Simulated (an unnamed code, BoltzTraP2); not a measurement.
# Carriers in AlGaAs2, part 4 of 4

How do electrons and holes move in AlGaAs2? Find the band edges, their curvature and the transport coefficients against doping.

unnamed code; DFT PBEsol, scalar-relativistic, plane waves, PAW.

So far, gap on the ground-state mesh (eV): step 2 (a first look on a coarse mesh) 0.807; step 3 (relaxing cell and atoms, k-mesh 9×9×9, smearing width 0.02 eV) 0.817; step 4 (relaxing cell and atoms, k-mesh 9×9×9, occupations fixed) 0.819; step 6 (k-mesh 9×9×9, smearing width 0.01 eV, other band count) 0.819.

**8. BoltzTraP2**

BoltzTraP2 reads the same dense bands, as an independent check.

This step: DFT PBEsol, scalar-relativistic, plane waves, PAW; rigid bands, constant relaxation time (BoltzTraP2 26.3.1).

Command:

```sh
$ btp2 -vv -n 2 interpolate -m 5 -e -0.1 -E 0.1 boltztrap.boltztrap
$ btp2 -vv -n 2 integrate interpolation.bt2 250:800:250
```

Numbers of over 12 decimals in the logs are rounded to 6 here.

Log:

```text
[... loader messages cut ...]
INFO    │ successfully loaded a VASP calculation
INFO    │ Fermi energy: 0.275848
INFO    │ Number of independent second-order linear response tensors: 2
INFO    │ Nvalence (before BANDANA) = 46.0
INFO    │ BANDANA output
INFO    │ 18 0.050465 0.224696 True
INFO    │ 19 0.122651 0.234196 True
INFO    │ 20 0.128859 0.259952 True
INFO    │ 21 0.148766 0.260801 True
INFO    │ 22 0.183824 0.260801 True
INFO    │ 23 0.290892 0.388414 True
INFO    │ 24 0.311522 0.417456 True
INFO    │ 25 0.338701 0.458230 True
INFO    │ Nvalence (after BANDANA chops off low and high lying bands) = 10.0
INFO    │ there are 580 irreducible k points in the input
INFO    │ 2900 irreducible k points have been requested
INFO    │ 12 unique rotations
INFO    │ 34800 total k points in the sphere
INFO    │ 3047 irreducible k points have been generated
INFO    │ the interpolation took 0.612 s
INFO    │ about to save the results to <dir>
INFO    │ saving the results took 0.0964 s
INFO    │ successfully loaded a BT2 calculation
INFO    │ Fermi energy: 0.275848
INFO    │ sucessfully loaded interpolation.bt2
INFO    │ rebuilding the bands took 0.695 s
INFO    │ computing the DOS took 0.295 s
INFO    │ smoothing the DOS took 0.000405 s
INFO    │ Temperatures: [250. 500. 750.]
INFO    │ Fermi level from DFT: 0.275848
INFO    │ Refined Fermi level: 0.275883
INFO    │ Intrinsic chemical potential for each T: [0.27588296 0.27588296 0.27588296]
INFO    │ Chemical potentials: [0.0725012  0.07289689 0.07329257 0.07368826 0.07408394 0.07447963
INFO    │  ...
INFO    │ computing the FD moments took 0.16 s
INFO    │ trace output file: interpolation.trace
INFO    │ conductivity/seebeck output file: interpolation.condtens
INFO    │ Hall coefficient output file: interpolation.halltens
INFO    │ JSON output file: interpolation.btj
```

The job ended after 3.9 s (2 threads of AMD EPYC 9R45, shared host; peak memory 1 GiB; 4.8 s of CPU time).

Resolved: 1.6 or more steps of the interpolation mesh to the thermal or Fermi wavevector, and some 400 points in the thermal shell; interpolated between the rows of .condtens and .halltens to the stated doping; y agrees with x. Transport, by row:

```
T (K)  doping (cm^-3, + holes)  mu - E_VBM (eV)  S x (uV/K)  S z (uV/K)  sigma/tau x (1/(Ω m s))  sigma/tau z (1/(Ω m s))  kappa_e/tau x (W/(m K s))  kappa_e/tau z (W/(m K s))  R_H xyz, B along z (cm³/C)  resolved by the mesh
  250                 -1.00e21            1.525       -33.3         -35                  8.86e19                  7.20e19                    5.63e14                    4.39e14                    -0.00635                   yes
  250                 -3.00e20             1.37       -57.5       -50.3                  3.41e19                  2.45e19                    2.04e14                    1.54e14                     -0.0239                   yes
  250                 -1.00e20            1.273       -35.7       -72.1                  1.63e19                  9.63e18                    1.07e14                    6.08e13                     -0.0736                    no
  250                 -3.00e19            1.167       -75.8       -33.8                  7.19e18                  3.44e18                    4.86e13                    2.63e13                      -0.226                    no
  250                 -1.00e19            1.022       -67.1       -38.9                  4.06e18                  1.77e18                    1.59e13                    1.12e13                      -0.503                    no
  250                 -1.00e18           0.8646      -164.8      -147.6                  5.11e17                  2.69e17                    1.03e12                    1.52e12                       -5.01                    no
  250                  1.00e18           0.0719       541.4       546.6                  6.62e16                  4.78e16                    3.08e11                    2.55e11                        5.56                    no
  250                  1.00e19           0.0202       344.9       350.9                  6.72e17                  4.85e17                    3.07e12                    2.55e12                       0.553                    no
  250                  3.00e19          -0.0076       253.1       261.6                  2.07e18                  1.49e18                    9.20e12                    7.65e12                       0.183                    no
  250                  1.00e20          -0.0464       153.6       169.2                  7.20e18                  5.30e18                    3.25e13                    2.58e13                       0.056                    no
  250                  3.00e20          -0.1046        78.6        84.5                  2.09e19                  1.76e19                    1.13e14                    9.00e13                       0.018                    no
  250                  1.00e21          -0.2325        40.5        40.1                  6.18e19                  5.57e19                    3.70e14                    3.35e14                      0.0056                   yes
  500                 -1.00e21            1.517       -63.2       -67.4                  9.00e19                  7.19e19                    1.09e15                    8.65e14                    -0.00628                   yes
  500                 -3.00e20            1.355       -89.9       -99.4                  3.34e19                  2.43e19                    4.32e14                    3.06e14                     -0.0243                   yes
  500                 -1.00e20            1.248       -87.9      -124.9                  1.57e19                  9.25e18                    2.30e14                    1.38e14                     -0.0754                   yes
  500                 -3.00e19            1.131       -84.2       -91.7                  6.91e18                  3.51e18                    1.12e14                    6.58e13                      -0.235                    no
  500                 -1.00e19            1.004        -102       -84.1                  3.26e18                  1.69e18                    3.51e13                    2.20e13                      -0.611                    no
  500                 -1.00e18            0.828      -235.1        -223                  3.85e17                  2.37e17                    3.59e12                    2.25e12                       -6.24                    no
  500                  1.00e18           0.1953         617       629.3                  6.87e16                  5.40e16                    5.77e11                    4.78e11                        5.46                   yes
  500                  1.00e19           0.0949       418.9       431.2                  6.88e17                  5.42e17                    5.81e12                    4.81e12                       0.545                   yes
  500                  3.00e19           0.0448       324.9       337.2                  2.07e18                  1.64e18                    1.76e13                    1.46e13                       0.182                   yes
  500                  1.00e20          -0.0167       223.7       235.4                  6.89e18                  5.56e18                    6.09e13                    5.03e13                      0.0542                   yes
  500                  3.00e20          -0.0905       138.7       146.9                  2.02e19                  1.71e19                    1.96e14                    1.66e14                      0.0176                   yes
  500                  1.00e21          -0.2256        71.9        75.3                  6.13e19                  5.53e19                    6.78e14                    6.05e14                     0.00529                   yes
  750                 -1.00e21            1.504         -90       -97.4                  8.94e19                  7.15e19                    1.59e15                    1.27e15                    -0.00624                   yes
  750                 -3.00e20            1.331      -124.3        -142                  3.28e19                  2.38e19                    6.64e14                    4.64e14                     -0.0245                   yes
  750                 -1.00e20             1.21      -136.4      -171.5                  1.46e19                  8.96e18                    3.49e14                    2.24e14                     -0.0784                   yes
  750                 -3.00e19            1.083      -135.9      -159.9                  6.33e18                  3.39e18                    1.63e14                    1.08e14                      -0.249                    no
  750                 -1.00e19           0.9653      -163.4      -161.1                  2.74e18                  1.50e18                    5.99e13                    4.06e13                      -0.691                    no
  750                 -1.00e18           0.7703      -311.7      -298.6                  3.27e17                  1.95e17                    6.21e12                    4.07e12                        -6.7                    no
  750                  1.00e18            0.336       654.1       667.3                  6.71e16                  5.55e16                    1.65e12                    1.21e12                        5.07                   yes
  750                  1.00e19           0.1863       466.3       476.7                  6.65e17                  5.52e17                    8.60e12                    7.28e12                       0.536                   yes
  750                  3.00e19            0.113       372.2       382.5                  1.99e18                  1.66e18                    2.57e13                    2.19e13                       0.179                   yes
  750                  1.00e20           0.0274       270.6       280.1                  6.60e18                  5.56e18                    8.72e13                    7.44e13                      0.0534                   yes
  750                  3.00e20          -0.0654       182.5       190.1                  1.94e19                  1.68e19                    2.71e14                    2.34e14                      0.0176                   yes
  750                  1.00e21          -0.2136       102.5       106.1                  5.99e19                  5.42e19                    9.31e14                    8.32e14                     0.00515                   yes
```

**9. Results**

* gap: 0.819 eV, direct
* valence-band maximum: Γ
* conduction-band minimum: Γ
* electron masses (mₑ): 0.0539, 0.0539, 0.0794
* hole masses along [100], from the top branch down (mₑ): 0.567, 0.0626, 0.203
* hole masses along [001], from the top branch down (mₑ): 1.02, 1.02, 0.0538
* Seebeck coefficient at 300 K, n-type 1e19 cm⁻³ (x, y, z): -55, -55, -44 µV/K
* Seebeck coefficient at 300 K, p-type 1e19 cm⁻³ (x, y, z): 363, 363, 372 µV/K

AlGaAs2 has a direct gap of 0.82 eV at this level, from Γ to Γ, with conductivity masses of 0.060 mₑ (from the curvature) for electrons and 0.45 mₑ (thermal average) for holes. It turns non-parabolic quickly (1.3 per eV), so the mass rises with filling. The valence top is 2-fold degenerate, so holes have several branches whose masses depend on direction. At 1e20 cm⁻³ and 300 K the power factor over τ is larger for holes, by a factor of 3.4; equal relaxation times are assumed, which favours heavy bands. At low doping and high temperature, carriers excited across this gap cut the Seebeck coefficient and raise the Lorenz number. Between 1e17 and 1e18 cm⁻³ the Seebeck coefficient of holes falls by 198 µV/K, the (k/e) ln 10 = 198 µV/K a decade of a non-degenerate gas. The Lorenz number goes from 1.84 there (1.86 for one parabolic band at constant τ) to 2.36 at 1e21 cm⁻³, near the degenerate limit of 2.44, in 1e-8 V²/K². Semilocal functionals usually give gaps that are too small, and light masses that are too light along with them. Spin–orbit coupling is left out, which can shift and split bands of the heavier elements.

[Launcher and loader lines and one remark on files are left out of these logs.]

[Logs are printed without paths, hosts, clocks, repeated set-up lines and the standing remarks that a program may print on its own settings, such as how far it seeks lower states.]

[Hosts, paths, dates, database ids (printed as entryN), source tags and the programs' standing remarks are cut or masked in the printed files.]
